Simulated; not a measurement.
In doubt: masses and optical values from hybrid runs of this build are listed as unsure, which bears on the screening that GW takes from such a start.

Rows from a G0W0 calculation on CaTiO3 (I4/mcm) (G0W0 on PBE0, plane waves, PAW; 4×4×4 mesh, 699 empty bands, screening to 190 eV, hard PAW files), in eV. Spin-orbit coupling is left out.

```
row  k  band   start       Σx  Σc at the solution      Vxc
  A  Γ    v3   7.437  -25.808               3.827  -22.249
  B  Γ    c3  11.738  -12.024              -6.043  -18.369
  C  Γ    v1   7.571  -26.014               3.816  -22.474
  D  Γ    c1  11.724  -12.056              -6.005  -18.361
```

Question: Work out each quasiparticle level and how far it moved.

The quasiparticle equation reads E = start + Σx + Σc(E) − Vxc.

```
row  E (eV)  shift (eV)
  A   7.704      +0.268
  B  12.039      +0.302
  C   7.847      +0.276
  D  12.024      +0.300
```

Limits: not at the basis limit.

The run (G0W0, PBE0, CaTiO3, 10 atoms, k-mesh 4×4×4, cutoff 930 eV, 699 empty bands, screening cutoff 190 eV, contour deformation) took 3.2 min on 1 × NVIDIA H100 80GB HBM3 (shared by up to 3 runs) with 4 threads of AMD EPYC 7R13 (Zen 3), shared host.

[Paths, hosts, dates, memory and timing lines, banners, echoed tables and standing remarks are left out of the program output.]

[Logs are printed without paths, hosts, clocks, repeated set-up lines and the standing remarks that a program may print on its own settings, such as how far it seeks lower states.]

[Runs of the session that timed out or met a known fault of the program may be left out.]

[Cells called generated may have been cut or substituted from an entry of the Crystallography Open Database or the Materials Project.]

[Hosts, paths, dates, database ids (printed as entryN), source tags and the programs' standing remarks are cut or masked in the printed files.]
